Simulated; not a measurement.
**Polymorphs of MgCl2 told apart by optics**

Method, alike for all: unnamed code, LDA, independent particles, without spin-orbit coupling, line width 0.15 eV (Gaussian).

Structure 1:

```xyz
3
Lattice="3.8987 0.0000 0.0000 0.0000 3.8987 0.0000 0.0000 0.0000 17.7000" Properties=species:S:1:pos:R:3 pbc="T T T"
Cl    1.9494    0.0000    7.5020
Cl    0.0000    1.9494   10.1980
Mg    0.0000    0.0000    8.8500
```

Structure 2:

```xyz
3
Lattice="3.6720 0.0868 0.0000 1.7584 3.2248 0.0000 0.0000 0.0000 17.7500" Properties=species:S:1:pos:R:3 pbc="T T T"
Cl    0.0718    0.0438   10.2480
Cl    1.8818    1.1476    7.5020
Mg    3.6920    2.2515    8.8750
```

Spectrum A:

E (eV), absorbance (%) and a bar:
```
     0.00       0.00 
     0.25       0.00 
     0.50       0.00 
     0.75       0.00 
     1.00       0.00 
     1.25       0.00 
     1.50       0.00 
     1.75       0.00 
     2.00       0.00 
     2.25       0.00 
     2.50       0.00 
     2.75       0.00 
     3.00       0.00 
     3.25       0.00 
     3.50       0.00 
     3.75       0.00 
     4.00       0.00 
     4.25       0.00 
     4.50       0.00 
     4.75       0.00 
     5.00       0.00 
     5.25       0.00 
     5.50       0.09 
     5.75       1.74 ###
     6.00       2.34 ####
     6.25       2.29 ####
     6.50       2.31 ####
     6.75       2.39 ####
     7.00       2.81 #####
     7.25       4.51 ########
     7.50       5.56 #########
     7.75      12.71 #####################
     8.00      18.02 ##############################
```

Spectrum B:

(E (eV), absorbance (%)): (0.00, 0.00), (0.50, 0.00), (1.00, 0.00), (1.50, 0.00), (2.00, 0.00), (2.50, 0.00), (3.00, 0.00), (3.50, 0.00), (4.00, 0.00), (4.50, 0.00), (5.00, 0.19), (5.50, 0.97), (6.00, 0.96), (6.50, 2.46), (7.00, 3.27), (7.50, 8.47), (8.00, 9.02)

Which spectrum belongs to which structure?

B is structure 1 (P-4m2, 89.7 Å³ an atom): least direct gap 5.10 eV, static polarisability 0.82 Å, strongest peak along the first axis at 9.00 eV. A is structure 2 (P-3m1, 69.2 Å³ an atom): least direct gap 5.69 eV, static polarisability 1.11 Å, strongest peak along the first axis at 11.03 eV.

Note: cells built here by substitution need not match a known phase.

Wall times in the study that this comes from, which may hold more runs than are used here (MgCl2, 3 atoms, cutoff 420 eV), on shared hosts:

| run | level | k-mesh | dense mesh | hardware | wall time |
| --- | --- | --- | --- | --- | --- |
| cell relaxation | PBE | 7×7×1 | – | 4 threads of Intel Xeon 6975P-C (Granite Rapids) | 6.9 s |
| SCF and bands | PBE | 7×7×1 | – | 4 threads of Intel Xeon 6975P-C (Granite Rapids) | 2.9 s |
| SCF and optical response | LDA | 7×7×1 | 12×12×1 | 4 threads of Intel Xeon 6975P-C (Granite Rapids) | 9.4 s |
| cell relaxation | PBE | 8×8×1 | – | 4 threads of AMD EPYC 9R45 (Zen 5) | 3.1 s |
| SCF and bands | PBE | 8×8×1 | – | 4 threads of AMD EPYC 9R45 (Zen 5) | 0.87 s |
| SCF and optical response | LDA | 8×8×1 | 16×16×1 | 4 threads of AMD EPYC 9R45 (Zen 5) | 8.1 s |

[Logs are printed without paths, hosts, clocks, repeated set-up lines and the standing remarks that a program may print on its own settings, such as how far it seeks lower states.]
